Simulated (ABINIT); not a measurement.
# A GW run on Be2C (Fm-3m) in ABINIT, with inputs changed, part 2 of 2

A base run on Be2C (Fm-3m), then changed inputs.

ABINIT 10.8.3.22 (patched build); PBE and many-body steps on it, plane waves. Known limits of the many-body steps: not at the basis limit; coarse k mesh.

So far. Step 2 (Screening, 4×4×4 mesh, 18 bands, screening to 108.8 eV): Local fields lower ε∞ by 9 %. On a Γ-centred mesh this coarse the value itself is usually too large, while a short band sum pulls it down. Step 3 (Base): The gap on the mesh goes from 1.17 eV to 1.60 eV, a correction of +0.42 eV.

The database entry behind the starting cell differs from later determinations by our own check (0.1 to 0.3 % short, probably kX units), so it need not match the best structure at ambient conditions.

### Step 6. No symmetry in the self-energy

Level of this step: G0W0 on PBE, plane waves, norm-conserving pseudopotentials (ABINIT).

run.abi

```
acell 3*1.0 Angstrom
rprim 
  -0.000000000000 2.165000000000 2.165000000000
  2.165000000000 0.000000000000 2.165000000000
  2.165000000000 2.165000000000 -0.000000000000
ntypat 2
znucl 4 6
natom 3
typat 1 1 2
xred 
  0.250000000000 0.250000000000 0.250000000000
  0.750000000000 0.750000000000 0.750000000000
  0.000000000000 0.000000000000 0.000000000000
pp_dirpath "pseudos"
pseudos "Be.upf, C.upf"
ecut 38
ngkpt 4 4 4
nshiftk 1
shiftk 0 0 0
kptopt 1
chksymbreak 0
istwfk *1
occopt 1
irdwfk 1
optdriver 4
nband 18
gwcalctyp 0
ecutsigx 38
symsigma 0
nkptgw 2
kptgw 
  0.0000000000 0.0000000000 0.0000000000
  0.5000000000 0.5000000000 0.0000000000
bdgw 
  4 9
  5 8
ecuteps 4
irdscr 1
ppmodel 1
indata_prefix "in"
outdata_prefix "out"
tmpdata_prefix "tmp"
```

Started as:

```sh
$ abinit run.abi > log
```

Output:

```text
.Version 10.8.3.22 of ABINIT. v10.8.2 released Aug 2026.

 Symmetries : space group Fm -3 m (#225); Bravais cF (face-center cubic)
[... echo of the input left out ...]
== DATASET  1 ==================================================================
-   mpi_nproc: 1, omp_nthreads: -1 (-1 if OMP is not activated)

--- !DatasetInfo
iteration_state: {dtset: 1, }
dimensions: {natom: 3, nkpt: 8, mband: 18, nsppol: 1, nspinor: 1, nspden: 1, mpw: 1540, }
cutoff_energies: {ecut:  38.0, pawecutdg:  -1.0, }
[...]
Band     E0 <VxcDFT>   SigX SigC(E0)      Z dSigC/dE  Sig(E)    E-E0       E
[...]
7   9.189 -11.110  -6.719  -3.320   0.831  -0.203 -10.220   0.890  10.079
        8  13.803 -12.523  -6.887  -3.969   0.825  -0.212 -11.147   1.376  15.179

== END DATASET(S) ==============================================================
================================================================================

 -outvars: echo values of variables after computation  --------
           etotal      0.0000000000E+00
            nband          18
             nkpt           8
          spgroup         225
 [... the other variables as echoed above ...]

 Calculation completed.
```

The job ended after 5.9 s (1 MPI rank of Arm Neoverse V2, shared host; peak memory 0.13 GiB).

This step gave:

| Item | Value |
| --- | --- |
| G0W0 gap on the points computed | 1.594 eV |
| starting gap on the mesh | 1.174 eV |
| k of the valence top | 0, 0, 0 |
| k of the conduction bottom | 0.5, 0.5, 0 |
| least direct G0W0 gap on the computed points | 5.146 eV |

Against G0W0 in ABINIT (4×4×4 mesh, 18 bands, screening to 108.8 eV, Godby-Needs plasmon pole), the gap moves by −0.003 eV.

### Step 7. Broadening of the poles

run.abi: that of step 6 with these lines changed.

```diff
@@ -28,3 +28,3 @@
 ecutsigx 38
-symsigma 0
+symsigma 1
 nkptgw 2
@@ -39,2 +39,3 @@
 ppmodel 1
+zcut 0.01 eV
 indata_prefix "in"
```

Started as:

```sh
$ abinit run.abi > log
```

Output:

```text
.Version 10.8.3.22 of ABINIT. v10.8.2 released Aug 2026.

 Symmetries : space group Fm -3 m (#225); Bravais cF (face-center cubic)
[... echo of the input left out ...]
== DATASET  1 ==================================================================
-   mpi_nproc: 1, omp_nthreads: -1 (-1 if OMP is not activated)

--- !DatasetInfo
iteration_state: {dtset: 1, }
dimensions: {natom: 3, nkpt: 8, mband: 18, nsppol: 1, nspinor: 1, nspden: 1, mpw: 1540, }
cutoff_energies: {ecut:  38.0, pawecutdg:  -1.0, }
[...]
Band     E0 <VxcDFT>   SigX SigC(E0)      Z dSigC/dE  Sig(E)    E-E0       E
[...]
7   9.189 -11.110  -6.719  -3.320   0.831  -0.203 -10.220   0.890  10.079
        8  13.803 -12.523  -6.887  -3.969   0.826  -0.211 -11.146   1.377  15.180

== END DATASET(S) ==============================================================
================================================================================

 -outvars: echo values of variables after computation  --------
           etotal      0.0000000000E+00
            nband          18
             nkpt           8
          spgroup         225
 [... the other variables as echoed above ...]

 Calculation completed.
```

Elapsed: 2 s, on 1 MPI rank; peak memory 0.12 GiB.

This step gave:

* G0W0 gap on the points computed: 1.597 eV
* starting gap on the mesh: 1.174 eV
* k of the valence top: 0, 0, 0
* k of the conduction bottom: 0.5, 0.5, 0
* least direct G0W0 gap on the computed points: 5.15 eV

Against G0W0 in ABINIT (4×4×4 mesh, 18 bands, screening to 108.8 eV, Godby-Needs plasmon pole), the gap moves by +0.000 eV.

### Step 8. A keyword of another program

run.abi: that of step 7 with these lines changed.

```diff
@@ -39,3 +39,3 @@
 ppmodel 1
-zcut 0.01 eV
+ENCUTGW 100
 indata_prefix "in"
```

Started as:

```sh
$ abinit run.abi > log
```

Output:

```text
.Version 10.8.3.22 of ABINIT. v10.8.2 released Aug 2026.

 Symmetries : space group Fm -3 m (#225); Bravais cF (face-center cubic)
================================================================================
 Values of the parameters that define the memory need of the present run
     intxc =       0    ionmov =       0      iscf =       7    lmnmax =       4
     lnmax =       4     mgfft =      36  mpssoang =       2    mqgrid =    3001
     natom =       3  nloc_mem =       1    nspden =       1   nspinor =       1
    nsppol =       1      nsym =      48    n1xccc =    2501    ntypat =       2
    occopt =       1   xclevel =       2
-    mband =          18        mffmem =           1         mkmem =           8
       mpw =        1540          nfft =       46656          nkpt =           8
================================================================================
  Rough estimation (10% accuracy) of disk space for files :
================================================================================

--------------------------------------------------------------------------------
------------- Echo of variables that govern the present computation ------------
--------------------------------------------------------------------------------
 -outvars: echo values of preprocessed input variables --------
            acell      1.8897261259E+00  1.8897261259E+00  1.8897261259E+00 Bohr

             bdgw           4       9       5       8
      chksymbreak           0
             ecut      3.80000000E+01 Hartree
          ecuteps      4.00000000E+00 Hartree
         ecutsigx      3.80000000E+01 Hartree
          ecutwfn      3.80000000E+01 Hartree
-          fftalg         112
           irdscr           1
           irdwfk           1

[...]
2.50000000E-01  0.00000000E+00  0.00000000E+00
                       5.00000000E-01  0.00000000E+00  0.00000000E+00
                       2.50000000E-01  2.50000000E-01  0.00000000E+00
[...]
kptgw      0.00000000E+00  0.00000000E+00  0.00000000E+00
[...]
kptrlatt        4    0    0      0    4    0      0    0    4
          kptrlen      2.31436449E+01
P           mkmem           8
            natom           3
            nband          18
            ngfft          36      36      36
             nkpt           8
           nkptgw           2
           npweps          59
          npwsigx        1471
           npwwfn        1471
             nsym          48
           ntypat           2
              occ      2.000000  2.000000  2.000000  2.000000  2.000000  2.000000
                       0.000000  0.000000  0.000000  0.000000  0.000000  0.000000
                       0.000000  0.000000  0.000000  0.000000  0.000000  0.000000
        optdriver           4
            rprim     -0.0000000000E+00  2.1650000000E+00  2.1650000000E+00
[...]
spgroup         225

             xred      2.5000000000E-01  2.5000000000E-01  2.5000000000E-01
                       7.5000000000E-01  7.5000000000E-01  7.5000000000E-01
                       0.0000000000E+00  0.0000000000E+00  0.0000000000E+00
            znucl        4.00000    6.00000

================================================================================

 chkinp: Checking input parameters for consistency.

--- !ERROR
message: |
    Found token: `ENCUTGW` in the input file.
    This name is not one of the registered input variable names (see
    Action: check your input file. Perhaps you mistyped the input variable,
    or specified "img", although this was not permitted for this input variable.

--- from the log ---
Found token: `ENCUTGW` in the input file.
    This name is not one of the registered input variable names (see
    Action: check your input file. Perhaps you mistyped the input variable,
    or specified "img", although this was not permitted for this input variable.
```

Wall time 0.18 s (1 MPI rank); peak memory 0.05 GiB.

The run stopped with an error after 0.18 s.

The program's words: Found token: `ENCUTGW` in the input file. This name is not one of the registered input variable names (see Action: check your input file. Perhaps you mistyped the input variable, or specified "img", although this was not permitted for this input variable.

The fault put into this input: a keyword of another program.

### Step 9. Another k mesh than the file's

run.abi: that of step 8 with these lines changed.

```diff
@@ -16,3 +16,3 @@
 ecut 38
-ngkpt 4 4 4
+ngkpt 5 5 5
 nshiftk 1
@@ -39,3 +39,2 @@
 ppmodel 1
-ENCUTGW 100
 indata_prefix "in"
```

Started as:

```sh
$ abinit run.abi > log
```

Output:

```text
.Version 10.8.3.22 of ABINIT. v10.8.2 released Aug 2026.

 Symmetries : space group Fm -3 m (#225); Bravais cF (face-center cubic)
================================================================================
 Values of the parameters that define the memory need of the present run
     intxc =       0    ionmov =       0      iscf =       7    lmnmax =       4
     lnmax =       4     mgfft =      36  mpssoang =       2    mqgrid =    3001
     natom =       3  nloc_mem =       1    nspden =       1   nspinor =       1
    nsppol =       1      nsym =      48    n1xccc =    2501    ntypat =       2
    occopt =       1   xclevel =       2
-    mband =          18        mffmem =           1         mkmem =          10
       mpw =        1539          nfft =       46656          nkpt =          10
================================================================================
  Rough estimation (10% accuracy) of disk space for files :
================================================================================

--------------------------------------------------------------------------------
------------- Echo of variables that govern the present computation ------------
--------------------------------------------------------------------------------
 -outvars: echo values of preprocessed input variables --------
            acell      1.8897261259E+00  1.8897261259E+00  1.8897261259E+00 Bohr

             bdgw           4       9       5       8
      chksymbreak           0
             ecut      3.80000000E+01 Hartree
          ecuteps      4.00000000E+00 Hartree
         ecutsigx      3.80000000E+01 Hartree
          ecutwfn      3.80000000E+01 Hartree
-          fftalg         112
           irdscr           1
           irdwfk           1

[...]
SIGMA: Calculation of the GW corrections

 Based on a program developped by R.W. Godby, V. Olevano, G. Onida, and L. Reining.
 Incorporated in ABINIT by V. Olevano, G.-M. Rignanese, and M. Torrent.
.Using double precision arithmetic ; gwpc =  8

 Real(R)+Recip(G) space primitive vectors, cartesian coordinates (Bohr,Bohr^-1):
 R(1)=  0.0000000  4.0912571  4.0912571  G(1)= -0.1222118  0.1222118  0.1222118
 R(2)=  4.0912571  0.0000000  4.0912571  G(2)=  0.1222118 -0.1222118  0.1222118
 R(3)=  4.0912571  4.0912571  0.0000000  G(3)=  0.1222118  0.1222118 -0.1222118
 Unit cell volume ucvol=  1.3696207E+02 bohr^3
 Angles (23,13,12)=  6.00000000E+01  6.00000000E+01  6.00000000E+01 degrees

--- Pseudopotential description ------------------------------------------------
- Be Generated using ONCVPSP code by D. R. Hamann
-  4.00000   4.00000  171031                  znucl, zion, pspdat
12 -101130 1 -1 1358                          pspcod,pspxc,lmax,lloc,mmax
     nproj     2     2
  pspatm : epsatm=    3.09777737
         --- l  ekb(1:nproj) -->
[...]
pspatm: atomic psp has been read  and splines computed

- C Generated using ONCVPSP code by D. R. Hamann
-  6.00000   4.00000  171031                  znucl, zion, pspdat
12 -101130 1 -1 1248                          pspcod,pspxc,lmax,lloc,mmax
     nproj     2     2
  pspatm : epsatm=    4.31346680
         --- l  ekb(1:nproj) -->
             0    6.481548    0.385504
             1   -4.199961   -0.877517
 pspatm: atomic psp has been read  and splines computed

   1.26108258E+02                                ecore*ucvol(ha*bohr**3)
--------------------------------------------------------------------------------

--- !ERROR
message: |
    Cannot continue, basic dimensions/parameters reported in the header do not agree with input file.
    Check consistency between the content of the WFK external file and the input file.

--- from the log ---
Cannot continue, basic dimensions/parameters reported in the header do not agree with input file.
    Check consistency between the content of the WFK external file and the input file.
```

Elapsed: 0.89 s, on 1 MPI rank; peak memory 0.05 GiB.

The run stopped with an error after 0.89 s.

The program's words: Cannot continue, basic dimensions/parameters reported in the header do not agree with input file. Check consistency between the content of the WFK external file and the input file.

The fault put into this input: another k mesh than the file's.

### Step 10. The runs together

Times are wall times on 1 MPI rank of Arm Neoverse V2, shared host, good to a factor of about two. A run's time includes the screening step that it read.

| run | mesh | bands | screening cutoff (eV) | DFT gap (eV) | gap on the mesh (eV) | direct (eV) | ε∞ used | time |
| --- | --- | --- | --- | --- | --- | --- | --- | --- |
| base | 4×4×4 | 18 | 108.8 | 1.174 | 1.597 | 5.150 | 8.23 | 5.1 s |
| scissors in G | 4×4×4 | 18 | 108.8 | 1.174 | 1.689 | 5.247 | 8.23 | 5.1 s |
| fewer bands in the self-energy | 4×4×4 | 16 | 108.8 | 1.174 | 1.585 | 5.159 | 8.23 | 5 s |
| no symmetry in the self-energy | 4×4×4 | 18 | 108.8 | 1.174 | 1.594 | 5.146 | 8.23 | 8.9 s |
| broadening of the poles | 4×4×4 | 18 | 108.8 | 1.174 | 1.597 | 5.150 | 8.23 | 5.1 s |

### Step 11. Outcome

* base: 1.597 eV
* scissors in G: 1.689 eV
* fewer bands in the self-energy: 1.585 eV
* no symmetry in the self-energy: 1.594 eV
* broadening of the poles: 1.597 eV
* known limits: not at the basis limit; coarse k mesh

Scissors in G: +0.092 eV against base (keys changed: mbpt_sciss). Fewer bands in the self-energy: −0.012 eV against base (keys changed: nband). No symmetry in the self-energy: −0.003 eV against base (keys changed: symsigma). Broadening of the poles: no change against base (keys changed: zcut). Bands and cutoff are finite, so the gap is not at the basis limit. The miss can reach some tenths of an eV and take either sign; the mesh is an error of its own. In the G0W0 runs levels were corrected at 2 k points alone, so a gap called «on the mesh» is the least over those, and an edge elsewhere would be missed. The 4×4×4 mesh is coarse for this cell, which bears on the long-range parts of exchange and screening.

[Paths, hosts, dates, memory and timing lines, banners, echoed tables and standing remarks are left out of the program output.]

[Logs are printed without paths, hosts, clocks, repeated set-up lines and the standing remarks that a program may print on its own settings, such as how far it seeks lower states.]

[Runs of the session that timed out or met a known fault of the program may be left out.]

[Hosts, paths, dates, database ids (printed as entryN), source tags and the programs' standing remarks are cut or masked in the printed files.]

[G0W0 gaps are taken among the corrected bands and points alone; a level outside them can change the order at an edge.]

[Where the unnamed code stands beside ABINIT at settings called matched, ABINIT's density can come from a denser mesh and the files from another edition; pairs whose starting gaps differed by over 0.03 eV were left out, so agreement reads better than it is.]
